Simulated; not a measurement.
# Magnetic state of Rb2MnF4 from several starts

Wanted: the moments of Rb2MnF4 and the energy of each order that was tried.

Calculated with an electronic-structure code; PBE with U = 4 eV on Mn d; plane-wave spin-polarised DFT, collinear, PAW, self-consistent single point; PAW set soft_1.

**1. Starting point**

Symmetry: I4/mmm, No. 139, tetragonal system. The conventional cell has a = 4.200 Å, b = 4.200 Å, c = 13.770 Å, α = 90.00°, β = 90.00°, γ = 90.00°. Rb has 9 F at 2.77 to 2.97 Å nearest. Nearest to Mn lie 6 F at 2.10 Å. Nearest to F lie 1 Mn at 2.10 Å and 5 Rb at 2.77 to 2.97 Å. Nearest to F lie 2 Mn at 2.10 Å and 4 Rb at 2.91 Å. Farther neighbours and most contacts between anions are not listed.

**2. Run 1 (ferro +)**

The density is converged from the given moments; the state reached depends on that start.

All moments start parallel, the simplest order.

input.yaml

```yaml
crystal:
  lattice:
    - [-2.1, 2.1, 6.885]
    - [2.1, -2.1, 6.885]
    - [2.1, 2.1, -6.885]
  atoms:
    - { symbol: Rb, position: [0.35368921, 0.35368921, 0.0] }
    - { symbol: Rb, position: [0.64631079, 0.64631079, 0.0] }
    - { symbol: Mn, position: [0.0, 0.0, 0.0], spin: 4.5 }
    - { symbol: F, position: [0.15274669, 0.15274669, 0.0] }
    - { symbol: F, position: [0.84725331, 0.84725331, 0.0] }
    - { symbol: F, position: [0.5, 0.0, 0.5] }
    - { symbol: F, position: [0.0, 0.5, 0.5] }
magnetization:
  spin_polarized: true
kpoints:
  mp_grid: { grid: [8, 8, 8] }
hamiltonian:
  xc: pbe
  hubbard:
    sites: [{ species: Mn, l: d, u_eff: 4.0 }]
    projectors: ortho-atomic
  pseudopotentials: { kind: paw, paw: { folder: soft_1 } }
scf:
  occupations: { method: fermi_dirac, width: 0.05 }
checkpoint:
  write: ground.run
  compress: false
  write_wavefunctions: false
  write_every: 100000
```

Run with:

```console
$ dft run input.yaml --threads 4 --pin off --max-ram 15360MiB --backend cpu --events-out ev --progress --plain --runs-dir out
```

Numbers of over 12 decimals in the logs are rounded to 6 here.

The program printed:

```text
basis.fft_grid_basis auto: the FFT boxes are laid along the combinations [[1, 0, 1], [0, 1, 1], [0, 0, 1]] of the cell's own vectors, 4.200, 4.200 and 7.498 Å long. The dense box has 30×30×54 points. Along the cell's own vectors, as sized, it would have 54×54×54, 3.24 times as many. Of the 16 symmetry operations that the crystal satisfies within crystal.symmetry.tolerance (time reversal apart; of a slab, those that k [...]
Engine: dft, aarch64-unknown-linux-gnu
Pseudopotentials: kind: paw
Pseudopotential: Rb, paw, valence charge 9, recommended cutoff 420 eV (normal), soft_1/Rb.paw
Pseudopotential: Mn, paw, valence charge 15, recommended cutoff 420 eV (normal), soft_1/Mn.paw
Pseudopotential: F, paw, valence charge 7, recommended cutoff 420 eV (normal), soft_1/F.paw
Functional definition: PBE
  parameter kappa = 0.804
  parameter beta = 0.066725
  exchange = pbe_x(kappa = kappa, mu = beta*pi^2/3)
  correlation = pbe_c(beta = beta)
Crystal: 7 atoms, lattice volume = 121.451 Å³
Basis set: ecut = 420 eV, 2323 PW (Γ), FFT grids on a1+a3, a2+a3, a3
Bands: 40, of which v1, the nominal top of the filled ones, is band 31 counted from 1 (30 counted from 0)
Symmetry: 16 space group operations
Space group: I4/mmm (ITA 139), of the structure as read, at distance tolerance 5.0e-5 Å
Magnetic group: BNS 139.531 (UNI 1191), of the structure as read, at distance tolerance 5.0e-5 Å
k-points: 59 of 512
Non-local potential: Rb, projectors of the file, l = 0: 3, l = 1: 2, l = 2: 2
Non-local potential: Mn, projectors of the file, l = 0: 3, l = 1: 2, l = 2: 3, l = 3: 1
Non-local potential: F, projectors of the file, l = 0: 2, l = 1: 2, l = 2: 1
PAW form: soft (Blöchl's): semilocal exchange-correlation on the pseudo side does not see the compensation charge
PAW one-centre angular grid: Rb, 110 points (default); XC on 64 Gauss nodes
PAW one-centre angular grid: Mn, 590 points (default); XC on 64 Gauss nodes
PAW one-centre angular grid: F, 110 points (default); XC on 64 Gauss nodes
Initial density: superposition of atomic densities (chi_scale 0.1, normalization cell, long waves kept (reshape's long-wave potential 0.15 eV rms))
Starting moments: Σ|m| = 4.5 μB on 1 of 7 sites
Initial wavefunctions: pseudopotential atomic-orbital guess
Functional: x = pbe(κ = 0.804, μ = 0.219515), c = pbe(β = 0.066725)
SCF iter   1: F=—  HF=-13688.998923 eV  |F-HF|=—  |Δ(HF+E_count)|=         —  Δρ=2.92e-1 (↑1.35e-1 ↓2.92e-1)  dr2=2.04e2  dr2_m=9.87e0  M=2.496 μB ∫|m|=2.496 μB  β_m=0.30  ethr=3.10e-3  ⟨swp⟩=7.8  Hψ=20308  notcnv=0  defer=7
preconditioner: auto → Kerker (q_TF=auto, 2.432 Å⁻¹)  [metal: Δε(μ)=0.001 eV  Ē_g=12.762 eV  σ=0.050 eV  W_gap=0.00  n_scr=32 (ndim 8)  ℏωp=23.6 eV  f_vac=0.027  D(μ)=13.75/eV (n_scr^D=180)]
spin=Collinear: Kerker preconditioning applied to the charge; magnetization (m = ρ↑ − ρ↓) channel mixes plain (no charge-response kernel on spin).
SCF iter   2: F=—  HF=-13674.198660 eV  |F-HF|=—  |Δ(HF+E_count)|=    1.48e1  Δρ=6.52e-2 (↑3.93e-2 ↓6.52e-2)  dr2=5.10e0  dr2_m=1.53e0  M=5.000 μB ∫|m|=5.000 μB  β_m=1.00  ethr=3.10e-3  ⟨swp⟩=4.6  Hψ=15555  notcnv=0  defer=318
preconditioner: auto → Resta (q_TF=auto, 2.432 Å⁻¹)  ε∞=4.3  [insulator: Δε(μ)=0.599 eV  Ē_g=11.941 eV  σ=0.050 eV  W_gap=0.99  n_scr=32 (ndim 8)  ℏωp=21.6 eV  f_vac=0.035  D(μ)=0.00/eV (n_scr^D=0)  ε∞_Penn≈4.3]
spin=Collinear: Resta preconditioning applied to the charge; magnetization (m = ρ↑ − ρ↓) channel mixes plain (no charge-response kernel on spin).
SCF iter   3: F=—  HF=-13672.992190 eV  |F-HF|=—  |Δ(HF+E_count)|=    1.21e0  Δρ=2.31e-2 (↑1.93e-2 ↓2.31e-2)  dr2=1.97e0  dr2_m=2.49e-2  M=5.000 μB ∫|m|=5.007 μB  β_m=1.00  ethr=3.10e-3  ⟨swp⟩=2.9  Hψ=10360  notcnv=0  defer=373
SCF iter   4: F=—  HF=-13673.061188 eV  |F-HF|=—  |Δ(HF+E_count)|=   6.90e-2  Δρ=1.29e-2 (↑1.29e-2 ↓6.78e-3)  dr2=4.00e-1  dr2_m=3.28e-2  M=5.000 μB ∫|m|=5.008 μB  β_m=0.30  ethr=3.10e-3  ⟨swp⟩=3.3  Hψ=10714  notcnv=0  defer=362
Mixer restart at iter 4: flushing history
spin-set hold released at iteration 4 (site moments contracting): the magnetisation degrees of freedom join the quasi-Newton model from the next iteration; the mixer history was flushed
SCF iter   5: F=—  HF=-13673.229239 eV  |F-HF|=—  |Δ(HF+E_count)|=   1.68e-1  Δρ=6.16e-3 (↑6.16e-3 ↓4.40e-3)  dr2=1.67e-1  dr2_m=9.12e-3  M=5.000 μB ∫|m|=5.009 μB  β_m=0.54  ethr=6.56e-4  ⟨swp⟩=2.6  Hψ=8633  notcnv=0  defer=358
SCF iter   6: F=—  HF=-13673.465767 eV  |F-HF|=—  |Δ(HF+E_count)|=   2.37e-1  Δρ=2.60e-3 (↑2.60e-3 ↓2.17e-3)  dr2=3.36e-2  dr2_m=9.60e-4  M=5.000 μB ∫|m|=5.008 μB  β_m=0.59  ethr=2.74e-4  ⟨swp⟩=3.2  Hψ=9540  notcnv=0  defer=354
SCF iter   7: F=—  HF=-13673.475189 eV  |F-HF|=—  |Δ(HF+E_count)|=   9.42e-3  Δρ=9.21e-4 (↑8.56e-4 ↓9.21e-4)  dr2=4.56e-3  dr2_m=4.21e-5  M=5.000 μB ∫|m|=5.008 μB  β_m=0.77  ethr=5.50e-5  ⟨swp⟩=2.6  Hψ=9008  notcnv=0  defer=351
SCF iter   8: F=—  HF=-13673.476795 eV  |F-HF|=—  |Δ(HF+E_count)|=   1.61e-3  Δρ=4.90e-4 (↑4.90e-4 ↓4.69e-4)  dr2=7.52e-4  dr2_m=1.28e-5  M=5.000 μB ∫|m|=5.008 μB  β_m=0.72  ethr=7.48e-6  ⟨swp⟩=2.3  Hψ=7951  notcnv=0  defer=351
SCF iter   9: F=—  HF=-13673.476860 eV  |F-HF|=—  |Δ(HF+E_count)|=   6.51e-5  Δρ=1.02e-4 (↑1.02e-4 ↓9.37e-5)  dr2=3.90e-5  dr2_m=6.16e-7  M=5.000 μB ∫|m|=5.008 μB  β_m=0.86  ethr=1.23e-6  ⟨swp⟩=2.1  Hψ=7699  notcnv=0  defer=348
SCF iter  10: F=—  HF=-13673.476892 eV  |F-HF|=—  |Δ(HF+E_count)|=   3.19e-5  Δρ=7.81e-5 (↑7.56e-5 ↓7.81e-5)  dr2=1.57e-5  dr2_m=2.56e-8  M=5.000 μB ∫|m|=5.008 μB  β_m=0.68  ethr=6.39e-8  ⟨swp⟩=2.0  Hψ=7275  notcnv=0  defer=348
SCF iter  11: F=—  HF=-13673.476888 eV  |F-HF|=—  |Δ(HF+E_count)|=   3.77e-6  Δρ=1.11e-5 (↑1.11e-5 ↓8.73e-6)  dr2=3.24e-7  dr2_m=3.28e-8  M=5.000 μB ∫|m|=5.008 μB  β_m=0.84  ethr=2.58e-8  ⟨swp⟩=2.0  Hψ=7077  notcnv=0  defer=348
iter 12 met the thresholds in force, and the SCF goes on: an eigenvalue changes by 0.25 meV, over its tolerance of 0.07 meV (output.eigenvalues, Limitations)
SCF iter  12: F=-13673.476889 eV  HF=-13673.476889 eV  |F-HF|=3.42e-8  |Δ(HF+E_count)|=   4.51e-7  Δρ=4.15e-6 (↑4.15e-6 ↓3.14e-6)  dr2=5.67e-8  dr2_m=1.63e-9  M=5.000 μB ∫|m|=5.008 μB  β_m=0.92  ethr=1.64e-10  ⟨swp⟩=11.0  Hψ=19155  notcnv=0
SCF iter  13: F=-13673.476889 eV  HF=-13673.476889 eV  |F-HF|=9.80e-10  |Δ(HF+E_count)|=   4.80e-8  Δρ=8.83e-7 (↑8.83e-7 ↓6.57e-7)  dr2=2.62e-9  dr2_m=1.19e-10  M=5.000 μB ∫|m|=5.008 μB  ethr=9.30e-11  ⟨swp⟩=1.0  Hψ=11966  notcnv=0
SCF 1 converged in 13 iterations: F = -13673.476889 eV  dr2 = 2.62e-9
  greatest PAW one-centre occupation: 1.001 electrons in one spin orbital (limit 2), on the Mn atom at site 2 (counted from 0), in its partial waves of l = 1
SCF converged after 13 iterations
an eigenvalue changed by more than its tolerance at an iteration that met the thresholds in force, so the SCF went on 1 time: the last check found none over its tolerance
Magnetization: 5.0000 μB (33.0000 up, 28.0000 down)
Absolute magnetization: 5.0077 μB (∫|ρ↑−ρ↓|, with the PAW one-centre terms)
Spin contamination: 0.0041 ħ² per cell (⟨S²⟩ above its minimum at these occupations)
Per-site moments (μB) at R_I (Å): [(0.0012622, 1.141378631415), (0.0012622, 1.141379), (4.216084, 0.866250), (0.029496, 0.867620), (0.029496, 0.867620), (0.054275, 0.866250), (0.054275, 0.866250)]
Free energy (F): -13673.476889 eV
Harris-Foulkes:  -13673.476889 eV  (|F-HF|=9.80e-10)
Internal energy: -13673.476889 eV  (E = F + TS)
E sigma→0 (E₀):  -13673.476889 eV
Fermi energy:    7.384030 eV
--- Per-component energies (eV) ---
  E_band       = -591.664271
  E_kinetic    = 1469.539629
  E_local      = -7215.489700  (includes V_loc(G=0)·N_el)
  E_nonlocal   = 1196.760862
  E_hartree    = 2746.856175
  E_xc         = -665.906213
  E_vxc        = -793.560494  (∫ρ·V_xc dr)
  E_hubbard    = 0.456155  (on-site DFT+U / exact-exchange correction)
  E_vhub       = -9.520959  (the Hubbard potential's part of the band-sum identity)
  E_paw        = -7399.649527  (= ΣΔE_a)
  E_vpaw       = -733.109098  (= ΣTr[D̂ρ^β])
  E_aug_tail   = 0.002826  (compensation charges beyond the density's cutoff)
  E_ewald      = -3806.047096
  E_smearing   = -0.000000  (= −TS)
  E_closure    = 0.000000  (closes the sum)
  Σ components = -13673.476889   (vs F -13673.476889, Δ=0.00e0)
Occupation matrices written to <dir>
```

It took 16 s on 4 threads of Arm Neoverse V1, shared host; peak memory 0.77 GiB; 60 s of CPU time.

Site moment by atom:

| atom | site moment (μB) |
| --- | --- |
| Rb1 | 0.00 |
| Rb2 | 0.00 |
| Mn3 | 4.22 |
| F4 | 0.03 |
| F5 | 0.03 |
| F6 | 0.05 |
| F7 | 0.05 |

The run ends ferromagnetic, with moments up to 4.22 μB.

**3. Start 2: antiferro q=(0,0,1/2) +−**

Wavevectors q are in fractions of the reciprocal vectors of the first cell as typed.

Opposed moments come next; the k mesh has the same density, so that energies compare.

To compare like with like, the orbital state of the lowest run so far is carried over.

The cell is doubled to 14 atoms to hold this order.

input.yaml

```yaml
crystal:
  lattice:
    - [-2.1, 2.1, 6.885]
    - [2.1, -2.1, 6.885]
    - [4.2, 4.2, -13.77]
  atoms:
    - { symbol: Rb, position: [0.35368921, 0.35368921, 0.0] }
    - { symbol: Rb, position: [0.35368921, 0.35368921, 0.5] }
    - { symbol: Rb, position: [0.64631079, 0.64631079, 0.0] }
    - { symbol: Rb, position: [0.64631079, 0.64631079, 0.5] }
    - { symbol: Mn, position: [0.0, 0.0, 0.0], spin: 4.5 }
    - { symbol: Mn, position: [0.0, 0.0, 0.5], spin: -4.5 }
    - { symbol: F, position: [0.15274669, 0.15274669, 0.0] }
    - { symbol: F, position: [0.15274669, 0.15274669, 0.5] }
    - { symbol: F, position: [0.84725331, 0.84725331, 0.0] }
    - { symbol: F, position: [0.84725331, 0.84725331, 0.5] }
    - { symbol: F, position: [0.5, 0.0, 0.25] }
    - { symbol: F, position: [0.5, 0.0, 0.75] }
    - { symbol: F, position: [0.0, 0.5, 0.25] }
    - { symbol: F, position: [0.0, 0.5, 0.75] }
magnetization:
  spin_polarized: true
kpoints:
  mp_grid: { grid: [8, 8, 4] }
hamiltonian:
  xc: pbe
  hubbard:
    occupation_matrices:
      a2_more:
        matrix:
          - [0.9957, 0.0, 0.0, 0.0, 0.0]
          - [0.0, 0.998, 0.0, 0.0, 0.0]
          - [0.0, 0.0, 0.998, 0.0, 0.0]
          - [0.0, 0.0, 0.0, 0.995, 0.0]
          - [0.0, 0.0, 0.0, 0.0, 0.998]
      a2_less:
        matrix:
          - [0.0791, 0.0, 0.0, 0.0, 0.0]
          - [0.0, 0.0271, 0.0, 0.0, 0.0]
          - [0.0, 0.0, 0.0271, 0.0, 0.0]
          - [0.0, 0.0, 0.0, 0.0706, 0.0]
          - [0.0, 0.0, 0.0, 0.0, 0.0251]
    sites:
      - { site: 4, l: d, u_eff: 4.0, starting_ns: [{ spin: up, occupation_matrix: a2_more }, { spin: down, occupation_matrix: a2_less }] }
      - { site: 5, l: d, u_eff: 4.0, starting_ns: [{ spin: up, occupation_matrix: a2_less }, { spin: down, occupation_matrix: a2_more }] }
    projectors: ortho-atomic
  pseudopotentials: { kind: paw, paw: { folder: soft_1 } }
scf:
  occupations: { method: fermi_dirac, width: 0.05 }
  lower_state_search: "off"
checkpoint:
  write: ground.run
  compress: false
  write_wavefunctions: false
  write_every: 100000
```

The program printed:

```text
[...]
Crystal: 14 atoms, lattice volume = 242.903 Å³
Basis set: ecut = 420 eV, 4693 PW (Γ), FFT grids on a1+a2+a3, a2, −a1+a2
Bands: 80, of which v1, the nominal top of the filled ones, is band 61 counted from 1 (60 counted from 0)
Symmetry: 8 space group operations
[...]
k-points: 55 of 256
[...]
Starting moments: Σ|m| = 9 μB on 2 of 14 sites
Starting magnetic order: antiferromagnet; a translation exchanges its spin sublattices: spin-degenerate at every k-point
[...]
SCF iter   1: F=—  HF=-27378.186425 eV  |F-HF|=—  |Δ(HF+E_count)|=         —  Δρ=2.21e-1 (↑2.21e-1 ↓2.21e-1)  dr2=3.93e2  dr2_m=1.69e1  M=0.000 μB ∫|m|=3.870 μB  β_m=0.30  ethr=3.10e-3  ⟨swp⟩=6.0  Hψ=16966  notcnv=0  defer=206
[...]
SCF iter  13: F=-27346.995829 eV  HF=-27346.995829 eV  |F-HF|=9.04e-9  |Δ(HF+E_count)|=   1.27e-7  Δρ=6.52e-7 (↑6.52e-7 ↓6.52e-7)  dr2=5.04e-9  dr2_m=9.32e-12  M=0.000 μB ∫|m|=9.770 μB  ethr=4.81e-11  ⟨swp⟩=1.0  Hψ=10572  notcnv=0
SCF 1 converged in 13 iterations: F = -27346.995829 eV  dr2 = 5.04e-9
[...]
SCF converged after 13 iterations
[...]
Magnetization: 0.0000 μB (61.0000 up, 61.0000 down)
Absolute magnetization: 9.7750 μB (∫|ρ↑−ρ↓|, with the PAW one-centre terms)
[...]
Per-site moments (μB) at R_I (Å): [(0.000522642, 1.141378631415), (-0.000522642, 1.141379), (0.000522642, 1.141379), (-0.000522642, 1.141379), (4.201325, 0.866250), (-4.201325, 0.866250), (0.027861, 0.867620), (-0.027861, 0.867620), (0.027861, 0.867620), (-0.027861, 0.867620), (2.0578523507345425e-17, 0.866250), (-2.597873717205127e-17, 0.866250), (-2.7509640579667516e-17, 0.866250), (2.1840888727728717e-17, 0.866250)]
Free energy (F): -27346.995829 eV
[...]
Internal energy: -27346.995829 eV  (E = F + TS)
E sigma→0 (E₀):  -27346.995829 eV
Fermi energy:    7.096665 eV
[...]
--- Specified on-site occupations, and those of the state reported ---
  electrons in the specified blocks: 10.4274 specified, 10.4493 found
  site 4 (l=d) ↓: largest change of an orbital's occupation 0.0065; electrons 0.2290 specified, 0.2390 found; spectral distance 0.0069
  site 5 (l=d) ↑: largest change of an orbital's occupation 0.0065; electrons 0.2290 specified, 0.2390 found; spectral distance 0.0069
[...]
Occupation matrices written to <dir>
```

Wall time 34 s (4 threads); peak memory 1.8 GiB.

Site moment by atom:

| atom | site moment (μB) |
| --- | --- |
| Rb1 | 0.00 |
| Rb2 | 0.00 |
| Rb3 | 0.00 |
| Rb4 | 0.00 |
| Mn5 | 4.20 |
| Mn6 | -4.20 |
| F7 | 0.03 |
| F8 | -0.03 |
| F9 | 0.03 |
| F10 | -0.03 |
| F11 | 0.00 |
| F12 | 0.00 |
| F13 | 0.00 |
| F14 | 0.00 |

The run ends antiferromagnetic, with moments up to 4.20 μB, 3.00 meV an atom below the first run in free energy.

(Part 1 of 2 ends here.)

[Logs and program files are shortened in this print: banners, set-up blocks, solver, clock and traceback lines can be left out without a mark of their own.]

[Logs are printed without paths, hosts, clocks, repeated set-up lines and the standing remarks that a program may print on its own settings, such as how far it seeks lower states.]

[Hosts, paths, dates, database ids (printed as entryN), source tags and the programs' standing remarks are cut or masked in the printed files.]

[Where a cell is said to come from a database of computed structures, the database is the Materials Project.]
